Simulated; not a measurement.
# Preparing Al2O3 (R-3c) as a host crystal, part 3 of 4

Aim: the runs on the perfect crystal Al2O3 (R-3c) that a defect calculation needs first.

Plane-wave PAW DFT, PBE; relaxation of the host's cell and atoms (the session's first sound run).

So far. Step 2 (Host cell relaxation): Little changed from the start: no atom moved by 0.005 Å and no cell edge by 0.1 %.

## (4) Defect free supercell relaxed from displaced atoms

This step: plane-wave PAW DFT, PBE; relaxation of the defect-free supercell from random displacements, a test of the host's stability.

The input, pristine.rattled/input.yaml:

```yaml
crystal:
  lattice:
    - [4.8085600693, 2.7762234504, 8.7499145145]
    - [-4.8085600693, 2.7762234504, 8.7499145145]
    - [0.0, -5.5524469008, 8.7499145145]
  atoms:
    - { symbol: Al, position: [0.323937718, 0.323937718, 0.323937718] }
    - { symbol: Al, position: [0.426062282, 0.426062282, 0.426062282] }
    - { symbol: Al, position: [0.073937718, 0.073937718, 0.073937718] }
    - { symbol: Al, position: [0.176062282, 0.176062282, 0.176062282] }
    - { symbol: O, position: [0.2219178014, 0.0280821986, 0.375] }
    - { symbol: O, position: [0.4719178014, 0.125, 0.2780821986] }
    - { symbol: O, position: [0.0280821986, 0.375, 0.2219178014] }
    - { symbol: O, position: [0.375, 0.2219178014, 0.0280821986] }
    - { symbol: O, position: [0.125, 0.2780821986, 0.4719178014] }
    - { symbol: O, position: [0.2780821986, 0.4719178014, 0.125] }
    - { symbol: Al, position: [0.323937718, 0.323937718, 0.823937718] }
    - { symbol: Al, position: [0.426062282, 0.426062282, 0.926062282] }
    - { symbol: Al, position: [0.073937718, 0.073937718, 0.573937718] }
    - { symbol: Al, position: [0.176062282, 0.176062282, 0.676062282] }
    - { symbol: O, position: [0.2219178014, 0.0280821986, 0.875] }
    - { symbol: O, position: [0.4719178014, 0.125, 0.7780821985] }
    - { symbol: O, position: [0.0280821986, 0.375, 0.7219178015] }
    - { symbol: O, position: [0.375, 0.2219178014, 0.5280821986] }
    - { symbol: O, position: [0.125, 0.2780821986, 0.9719178014] }
    - { symbol: O, position: [0.2780821986, 0.4719178014, 0.625] }
    - { symbol: Al, position: [0.323937718, 0.823937718, 0.323937718] }
    - { symbol: Al, position: [0.426062282, 0.926062282, 0.426062282] }
    - { symbol: Al, position: [0.073937718, 0.573937718, 0.073937718] }
    - { symbol: Al, position: [0.176062282, 0.676062282, 0.176062282] }
    - { symbol: O, position: [0.2219178014, 0.5280821986, 0.375] }
    - { symbol: O, position: [0.4719178014, 0.625, 0.2780821986] }
    - { symbol: O, position: [0.0280821986, 0.875, 0.2219178014] }
    - { symbol: O, position: [0.375, 0.7219178015, 0.0280821986] }
    - { symbol: O, position: [0.125, 0.7780821985, 0.4719178014] }
    - { symbol: O, position: [0.2780821986, 0.9719178014, 0.125] }
    - { symbol: Al, position: [0.323937718, 0.823937718, 0.823937718] }
    - { symbol: Al, position: [0.426062282, 0.926062282, 0.926062282] }
    - { symbol: Al, position: [0.073937718, 0.573937718, 0.573937718] }
    - { symbol: Al, position: [0.176062282, 0.676062282, 0.676062282] }
    - { symbol: O, position: [0.2219178014, 0.5280821986, 0.875] }
    - { symbol: O, position: [0.4719178014, 0.625, 0.7780821985] }
    - { symbol: O, position: [0.0280821986, 0.875, 0.7219178015] }
    - { symbol: O, position: [0.375, 0.7219178015, 0.5280821986] }
    - { symbol: O, position: [0.125, 0.7780821985, 0.9719178014] }
    - { symbol: O, position: [0.2780821986, 0.9719178014, 0.625] }
    - { symbol: Al, position: [0.823937718, 0.323937718, 0.323937718] }
    - { symbol: Al, position: [0.926062282, 0.426062282, 0.426062282] }
    - { symbol: Al, position: [0.573937718, 0.073937718, 0.073937718] }
    - { symbol: Al, position: [0.676062282, 0.176062282, 0.176062282] }
    - { symbol: O, position: [0.7219178015, 0.0280821986, 0.375] }
    - { symbol: O, position: [0.9719178014, 0.125, 0.2780821986] }
    - { symbol: O, position: [0.5280821986, 0.375, 0.2219178014] }
    - { symbol: O, position: [0.875, 0.2219178014, 0.0280821986] }
    - { symbol: O, position: [0.625, 0.2780821986, 0.4719178014] }
    - { symbol: O, position: [0.7780821985, 0.4719178014, 0.125] }
    - { symbol: Al, position: [0.823937718, 0.323937718, 0.823937718] }
    - { symbol: Al, position: [0.926062282, 0.426062282, 0.926062282] }
    - { symbol: Al, position: [0.573937718, 0.073937718, 0.573937718] }
    - { symbol: Al, position: [0.676062282, 0.176062282, 0.676062282] }
    - { symbol: O, position: [0.7219178015, 0.0280821986, 0.875] }
    - { symbol: O, position: [0.9719178014, 0.125, 0.7780821985] }
    - { symbol: O, position: [0.5280821986, 0.375, 0.7219178015] }
    - { symbol: O, position: [0.875, 0.2219178014, 0.5280821986] }
    - { symbol: O, position: [0.625, 0.2780821986, 0.9719178014] }
    - { symbol: O, position: [0.7780821985, 0.4719178014, 0.625] }
    - { symbol: Al, position: [0.823937718, 0.823937718, 0.323937718] }
    - { symbol: Al, position: [0.926062282, 0.926062282, 0.426062282] }
    - { symbol: Al, position: [0.573937718, 0.573937718, 0.073937718] }
    - { symbol: Al, position: [0.676062282, 0.676062282, 0.176062282] }
    - { symbol: O, position: [0.7219178015, 0.5280821986, 0.375] }
    - { symbol: O, position: [0.9719178014, 0.625, 0.2780821986] }
    - { symbol: O, position: [0.5280821986, 0.875, 0.2219178014] }
    - { symbol: O, position: [0.875, 0.7219178015, 0.0280821986] }
    - { symbol: O, position: [0.625, 0.7780821985, 0.4719178014] }
    - { symbol: O, position: [0.7780821985, 0.9719178014, 0.125] }
    - { symbol: Al, position: [0.823937718, 0.823937718, 0.823937718] }
    - { symbol: Al, position: [0.926062282, 0.926062282, 0.926062282] }
    - { symbol: Al, position: [0.573937718, 0.573937718, 0.573937718] }
    - { symbol: Al, position: [0.676062282, 0.676062282, 0.676062282] }
    - { symbol: O, position: [0.7219178015, 0.5280821986, 0.875] }
    - { symbol: O, position: [0.9719178014, 0.625, 0.7780821985] }
    - { symbol: O, position: [0.5280821986, 0.875, 0.7219178015] }
    - { symbol: O, position: [0.875, 0.7219178015, 0.5280821986] }
    - { symbol: O, position: [0.625, 0.7780821985, 0.9719178014] }
    - { symbol: O, position: [0.7780821985, 0.9719178014, 0.625] }
basis:
  ecutwfc: 420
  xc_grid: 2
hamiltonian:
  xc: pbe
kpoints:
  mp_grid: { grid: [1, 1, 1] }
scf:
  occupations: { method: fermi_dirac, width: 0.01 }
  max_iter: 100
  lower_state_search: "off"
output:
  forces: true
relax:
  f_tol: 0.015
  max_steps: 120
  random_displacement: { amplitude: 0.06, seed: 355 }
checkpoint:
  write: "../pristine.rattled.run"
  compress: false
  write_wavefunctions: false
  write_every: 100000
```

Command:

```
$ dft run input.yaml --threads 8 --pin off --max-ram 17899MiB --backend cpu --events-out ev --progress --plain --runs-dir out
```

Numbers of over 12 decimals in the logs are rounded to 6 here.

Log:

```text
[...]
Crystal: 80 atoms, lattice volume = 700.849 Å³
Basis set: ecut = 420 eV, 13757 PW (Γ), exchange–correlation on 144×144×144 points (8 copies of the dense FFT grid, shifted against one another)
Bands: 272, of which v1, the nominal top of the filled ones, is band 192 counted from 1 (191 counted from 0)
Symmetry: 1 space group operations
k-points: 1
[...]
SCF iter   1: F=—  HF=-44553.461297 eV  |F-HF|=—  |Δ(HF+E_count)|=         —  Δρ=1.75e-3  dr2=1.30e-2  ethr=1.77e-3  ⟨swp⟩=7.0  Hψ=1306  notcnv=0  defer=42
[...]
SCF iter   6: F=-44553.474952 eV  HF=-44553.474952 eV  |F-HF|=5.29e-7  |Δ(HF+E_count)|=   1.18e-7  Δρ=1.37e-5  dr2=9.27e-7  ethr=9.46e-10  ⟨swp⟩=2.0  Hψ=855  notcnv=0
SCF 1 converged in 6 iterations: F = -44553.474952 eV  dr2 = 9.27e-7
[...]
relax step   1: F+E_penalty+E_count = -44553.47495150 eV  Δ(F+E_penalty+E_count) = +0.000e0 eV  max|allowed force component| = 2.076e0 eV/Å  Δτ_max = 0.0000 Å  (6 SCF iters, dr2 threshold 5.63e-6 eV, accepted)
[...]
relax step   2: F+E_penalty+E_count = -44555.43673200 eV  Δ(F+E_penalty+E_count) = -1.962e0 eV  max|allowed force component| = 1.244e0 eV/Å  Δτ_max = 0.0631 Å  (5 SCF iters, dr2 threshold 1.00e-4 eV, accepted)
relax step   3: F+E_penalty+E_count = -44556.43336523 eV  Δ(F+E_penalty+E_count) = -9.966e-1 eV  max|allowed force component| = 2.129e-2 eV/Å  Δτ_max = 0.0690 Å  (5 SCF iters, dr2 threshold 9.67e-5 eV, accepted)
relax step   4: F+E_penalty+E_count = -44556.43338248 eV  Δ(F+E_penalty+E_count) = -1.725e-5 eV  max|allowed force component| = 2.156e-2 eV/Å  Δτ_max = 0.0000 Å  (4 SCF iters, accepted)
SCF iter   1: F=—  HF=-44556.432817 eV  |F-HF|=—  |Δ(HF+E_count)|=         —  Δρ=1.41e-4  dr2=1.22e-4  ethr=6.71e-7  ⟨swp⟩=2.0  Hψ=516  notcnv=0  defer=76
[...]
SCF iter   5: F=-44556.433659 eV  HF=-44556.433659 eV  |F-HF|=3.25e-9  |Δ(HF+E_count)|=   1.67e-8  Δρ=1.31e-6  dr2=9.43e-9  ethr=2.60e-11  ⟨swp⟩=4.0  Hψ=676  notcnv=0
SCF 5 converged in 5 iterations: F = -44556.433659 eV  dr2 = 9.43e-9
relax step   5: F+E_penalty+E_count = -44556.43365891 eV  Δ(F+E_penalty+E_count) = -2.764e-4 eV  max|allowed force component| = 5.660e-4 eV/Å  Δτ_max = 0.0022 Å  (5 SCF iters, accepted)
SCF converged after 5 iterations
Free energy (F): -44556.433659 eV
[...]
Internal energy: -44556.433659 eV  (E = F + TS)
E sigma→0 (E₀):  -44556.433659 eV
Fermi energy:    10.293851 eV
[...]
--- Forces (eV/Å), atoms counted from 1 ---
  atom   1  Al     0.00010131    -0.00015787    -0.00036600
  atom   2  Al    -0.00012848    -0.00004026    -0.00000512
  atom   3  Al     0.00007706     0.00007956     0.00056577
  atom   4  Al     0.00000771    -0.00016799     0.00020393
  atom   5  O      0.00014003    -0.00023404    -0.00018139
  atom   6  O     -0.00005870     0.00015734     0.00001045
  atom   7  O     -0.00012781     0.00003865    -0.00005328
  atom   8  O     -0.00006672     0.00011026    -0.00005166
  atom   9  O      0.00005642     0.00000454    -0.00014975
  atom  10  O     -0.00000368    -0.00005794     0.00000319
  atom  11  Al    -0.00031387     0.00008127     0.00014736
  atom  12  Al     0.00008458     0.00013925     0.00013834
  atom  13  Al     0.00003829    -0.00001238    -0.00021720
  atom  14  Al     0.00024446     0.00007617     0.00006193
  atom  15  O      0.00006029    -0.00001953    -0.00004200
  atom  16  O      0.00001326     0.00000566    -0.00015454
  atom  17  O      0.00005576    -0.00012961    -0.00010542
  atom  18  O     -0.00002069     0.00000509    -0.00013194
  atom  19  O     -0.00018420    -0.00022888    -0.00005016
  atom  20  O      0.00002268     0.00015751    -0.00017430
  atom  21  Al    -0.00011439     0.00030082     0.00009288
  atom  22  Al     0.00002276    -0.00015867     0.00007186
  atom  23  Al    -0.00016458     0.00029778     0.00000577
  atom  24  Al    -0.00020356    -0.00026589    -0.00022062
  atom  25  O     -0.00010409    -0.00006054    -0.00016222
  atom  26  O     -0.00021888    -0.00003970    -0.00006519
  atom  27  O     -0.00014918    -0.00010584     0.00011014
  atom  28  O     -0.00001302    -0.00002955    -0.00011828
  atom  29  O      0.00001546    -0.00001512    -0.00001896
  atom  30  O      0.00004858    -0.00001959     0.00000891
  atom  31  Al    -0.00005185    -0.00015145    -0.00003112
  atom  32  Al     0.00009428     0.00020313     0.00015301
  atom  33  Al     0.00004167    -0.00017738    -0.00000891
  atom  34  Al     0.00023780     0.00030836     0.00043300
  atom  35  O     -0.00007505    -0.00007446    -0.00006391
  atom  36  O     -0.00008092    -0.00002117     0.00011072
  atom  37  O     -0.00010325     0.00012060    -0.00007560
  atom  38  O      0.00027120     0.00017530     0.00012753
  atom  39  O     -0.00011097     0.00020396    -0.00006247
  atom  40  O      0.00006599    -0.00012960    -0.00000616
[...]
atom  69  O      0.00011177    -0.00007748     0.00016809
  atom  70  O      0.00019723     0.00012894    -0.00000667
  atom  71  Al     0.00002901    -0.00000650     0.00016814
  atom  72  Al    -0.00012944    -0.00013519    -0.00000579
  atom  73  Al    -0.00005079     0.00000637    -0.00035413
  atom  74  Al    -0.00020733     0.00028080    -0.00018275
  atom  75  O      0.00014777    -0.00001237     0.00025527
  atom  76  O     -0.00008062    -0.00008368    -0.00021700
  atom  77  O     -0.00011406    -0.00026134     0.00015590
  atom  78  O      0.00019391     0.00014315     0.00017576
  atom  79  O      0.00017106    -0.00008066    -0.00026504
  atom  80  O     -0.00007207     0.00009224    -0.00023096
  max |Σ_I F_I| component: 2.18e-5 eV/Å
--- Relaxed structure (5 steps of the walk, 5 accepted, 0 SCFs on fresh bases) ---
  F+E_penalty+E_count = -44556.43365891 eV   max|allowed force component| = 5.660e-4 eV/Å
  atoms:
    - { symbol: Al, position: [0.324817, 0.323688, 0.323415] }
    - { symbol: Al, position: [0.426995, 0.425864, 0.425594] }
    - { symbol: Al, position: [0.074811, 0.073684, 0.073412] }
    - { symbol: Al, position: [0.176992, 0.175861, 0.175589] }
    - { symbol: O, position: [0.222662, 0.028018, 0.374502] }
    - { symbol: O, position: [0.472664, 0.124775, 0.277746] }
    - { symbol: O, position: [0.029144, 0.374771, 0.221265] }
    - { symbol: O, position: [0.375903, 0.221533, 0.027744] }
    - { symbol: O, position: [0.125903, 0.278018, 0.471266] }
    - { symbol: O, position: [0.279144, 0.471535, 0.124504] }
    - { symbol: Al, position: [0.324817, 0.323681, 0.823414] }
    - { symbol: Al, position: [0.426988, 0.425863, 0.925594] }
    - { symbol: Al, position: [0.074816, 0.073687, 0.573415] }
    - { symbol: Al, position: [0.176989, 0.175868, 0.675592] }
    - { symbol: O, position: [0.222664, 0.028014, 0.874502] }
    - { symbol: O, position: [0.472665, 0.124771, 0.777744] }
    - { symbol: O, position: [0.029141, 0.374780, 0.721262] }
    - { symbol: O, position: [0.375903, 0.221538, 0.527745] }
    - { symbol: O, position: [0.125907, 0.278011, 0.971260] }
    - { symbol: O, position: [0.279141, 0.471537, 0.624505] }
    - { symbol: Al, position: [0.324813, 0.823683, 0.323419] }
    - { symbol: Al, position: [0.426991, 0.925866, 0.425589] }
    - { symbol: Al, position: [0.074813, 0.573681, 0.073420] }
    - { symbol: Al, position: [0.176997, 0.675863, 0.175588] }
    - { symbol: O, position: [0.222669, 0.528016, 0.374501] }
    - { symbol: O, position: [0.472668, 0.624773, 0.277743] }
    - { symbol: O, position: [0.029142, 0.874773, 0.221263] }
    - { symbol: O, position: [0.375907, 0.721535, 0.027741] }
    - { symbol: O, position: [0.125900, 0.778015, 0.471264] }
    - { symbol: O, position: [0.279139, 0.971533, 0.124506] }
    - { symbol: Al, position: [0.324816, 0.823687, 0.823410] }
    - { symbol: Al, position: [0.426989, 0.925861, 0.925597] }
    - { symbol: Al, position: [0.074815, 0.573690, 0.573409] }
    - { symbol: Al, position: [0.176986, 0.675861, 0.675599] }
    - { symbol: O, position: [0.222663, 0.528012, 0.874507] }
    - { symbol: O, position: [0.472663, 0.624774, 0.777742] }
    - { symbol: O, position: [0.029143, 0.874774, 0.721267] }
    - { symbol: O, position: [0.375897, 0.721537, 0.527745] }
    - { symbol: O, position: [0.125905, 0.778012, 0.971267] }
    - { symbol: O, position: [0.279142, 0.971539, 0.624501] }
    - { symbol: Al, position: [0.824815, 0.323688, 0.323410] }
    - { symbol: Al, position: [0.926991, 0.425860, 0.425595] }
    - { symbol: Al, position: [0.574815, 0.073688, 0.073412] }
    - { symbol: Al, position: [0.676992, 0.175859, 0.175598] }
    - { symbol: O, position: [0.722663, 0.028013, 0.374507] }
    - { symbol: O, position: [0.972660, 0.124778, 0.277739] }
    - { symbol: O, position: [0.529146, 0.374772, 0.221267] }
    - { symbol: O, position: [0.875902, 0.221536, 0.027740] }
    - { symbol: O, position: [0.625904, 0.278016, 0.471267] }
    - { symbol: O, position: [0.779146, 0.471537, 0.124497] }
    - { symbol: Al, position: [0.824809, 0.323686, 0.823417] }
    - { symbol: Al, position: [0.926997, 0.425863, 0.925584] }
    - { symbol: Al, position: [0.574811, 0.073685, 0.573420] }
    - { symbol: Al, position: [0.676994, 0.175864, 0.675588] }
    - { symbol: O, position: [0.722664, 0.028014, 0.874504] }
    - { symbol: O, position: [0.972664, 0.124777, 0.777743] }
    - { symbol: O, position: [0.529140, 0.374774, 0.721265] }
    - { symbol: O, position: [0.875904, 0.221537, 0.527744] }
    - { symbol: O, position: [0.625900, 0.278012, 0.971267] }
    - { symbol: O, position: [0.779141, 0.471536, 0.624503] }
    - { symbol: Al, position: [0.824815, 0.823682, 0.323417] }
    - { symbol: Al, position: [0.926989, 0.925867, 0.425591] }
    - { symbol: Al, position: [0.574819, 0.573681, 0.073414] }
    - { symbol: Al, position: [0.676992, 0.675866, 0.175591] }
    - { symbol: O, position: [0.722665, 0.528013, 0.374502] }
    - { symbol: O, position: [0.972663, 0.624771, 0.277744] }
    - { symbol: O, position: [0.529140, 0.874777, 0.221267] }
    - { symbol: O, position: [0.875904, 0.721536, 0.027743] }
    - { symbol: O, position: [0.625901, 0.778013, 0.471263] }
    - { symbol: O, position: [0.779141, 0.971536, 0.124506] }
    - { symbol: Al, position: [0.824813, 0.823688, 0.823415] }
    - { symbol: Al, position: [0.926995, 0.925862, 0.925593] }
    - { symbol: Al, position: [0.574812, 0.573688, 0.573414] }
    - { symbol: Al, position: [0.676992, 0.675861, 0.675594] }
    - { symbol: O, position: [0.722662, 0.528013, 0.874503] }
    - { symbol: O, position: [0.972664, 0.624777, 0.777742] }
    - { symbol: O, position: [0.529143, 0.874773, 0.721262] }
    - { symbol: O, position: [0.875900, 0.721536, 0.527743] }
    - { symbol: O, position: [0.625902, 0.778017, 0.971265] }
    - { symbol: O, position: [0.779144, 0.971536, 0.624504] }
```

Elapsed: 9.4 s, on 8 threads of Arm Neoverse V2, shared host; peak memory 0.94 GiB.

Step by step:

```tsv
step	energy less that of the first step (eV)	largest force component (eV/Å)
1	0.0000	2.0761
2	-1.9618	1.2438
3	-2.9584	0.0213
4	-2.9584	0.0216
5	-2.9587	0.0006
```

The relaxation ends 37 meV an atom lower than the displaced start, with a largest force component of 5.7e-4 eV/Å.

## (5) Host on a dense mesh

This step: plane-wave PAW DFT, PBE; single point of the defect-free host, a test of the k-point sampling.

System of this step: Al2O3 (R-3c). Symmetry: R-3c, No. 167, trigonal system. The conventional cell has a = 4.809 Å, b = 4.809 Å, c = 13.125 Å, α = 90.00°, β = 90.00°, γ = 120.00°. Al has 6 O at 1.87 to 1.99 Å nearest. Nearest to O lie 4 Al at 1.87 to 1.99 Å. Farther neighbours and most contacts between anions are not listed.

The input, dense/input.yaml:

```yaml
crystal:
  lattice:
    - [2.4042800346, 1.3881117252, 4.3749572573]
    - [-2.4042800346, 1.3881117252, 4.3749572573]
    - [0.0, -2.7762234504, 4.3749572573]
  atoms:
    - { symbol: Al, position: [0.6478754361, 0.6478754361, 0.6478754361] }
    - { symbol: Al, position: [0.8521245639, 0.8521245639, 0.8521245639] }
    - { symbol: Al, position: [0.1478754361, 0.1478754361, 0.1478754361] }
    - { symbol: Al, position: [0.3521245639, 0.3521245639, 0.3521245639] }
    - { symbol: O, position: [0.4438356029, 0.0561643971, 0.75] }
    - { symbol: O, position: [0.9438356029, 0.25, 0.5561643971] }
    - { symbol: O, position: [0.0561643971, 0.75, 0.4438356029] }
    - { symbol: O, position: [0.75, 0.4438356029, 0.0561643971] }
    - { symbol: O, position: [0.25, 0.5561643971, 0.9438356029] }
    - { symbol: O, position: [0.5561643971, 0.9438356029, 0.25] }
basis:
  ecutwfc: 420
  xc_grid: 2
hamiltonian:
  xc: pbe
kpoints:
  mp_grid: { grid: [7, 7, 7] }
scf:
  occupations: { method: fermi_dirac, width: 0.01 }
  max_iter: 100
  lower_state_search: "off"
checkpoint:
  write: "../dense.run"
  compress: false
  write_wavefunctions: false
  write_every: 100000
```

Log:

```text
[...]
Crystal: 10 atoms, lattice volume = 87.606 Å³
Basis set: ecut = 420 eV, 1707 PW (Γ), exchange–correlation on 72×72×72 points (8 copies of the dense FFT grid, shifted against one another)
Bands: 34, of which v1, the nominal top of the filled ones, is band 24 counted from 1 (23 counted from 0)
Symmetry: 12 space group operations
[...]
k-points: 44 of 343
[...]
SCF iter   1: F=—  HF=-5569.606673 eV  |F-HF|=—  |Δ(HF+E_count)|=         —  Δρ=1.67e-3  dr2=1.27e-3  ethr=1.77e-3  ⟨swp⟩=7.6  Hψ=7930  notcnv=0  defer=2
[...]
SCF iter   6: F=-5569.608967 eV  HF=-5569.608967 eV  |F-HF|=1.72e-9  |Δ(HF+E_count)|=   1.47e-8  Δρ=2.60e-6  dr2=3.20e-9  ethr=1.63e-10  ⟨swp⟩=1.0  Hψ=3743  notcnv=0
SCF 1 converged in 6 iterations: F = -5569.608967 eV  dr2 = 3.20e-9
[...]
SCF converged after 6 iterations
Free energy (F): -5569.608967 eV
[...]
Internal energy: -5569.608967 eV  (E = F + TS)
E sigma→0 (E₀):  -5569.608967 eV
Fermi energy:    10.288546 eV
[...]
```

Wall time 0.85 s (8 threads); peak memory 0.49 GiB.

Reading the cycles: dr2 is the Hartree energy of the density residual (eV), the measure of convergence; HF is the Harris–Foulkes estimate of the energy, which meets the free energy F at convergence.

(Part 3 of 4 ends here.)

[Logs are printed without paths, hosts, clocks, repeated set-up lines and the standing remarks that a program may print on its own settings, such as how far it seeks lower states.]

[Hosts, paths, dates, database ids (printed as entryN), source tags and the programs' standing remarks are cut or masked in the printed files.]

[Runs of the host that timed out are not shown.]

[For some hosts the program warned that the k-mesh of the response run may be too coarse for force constants and the static dielectric constant; such warnings are not always shown.]
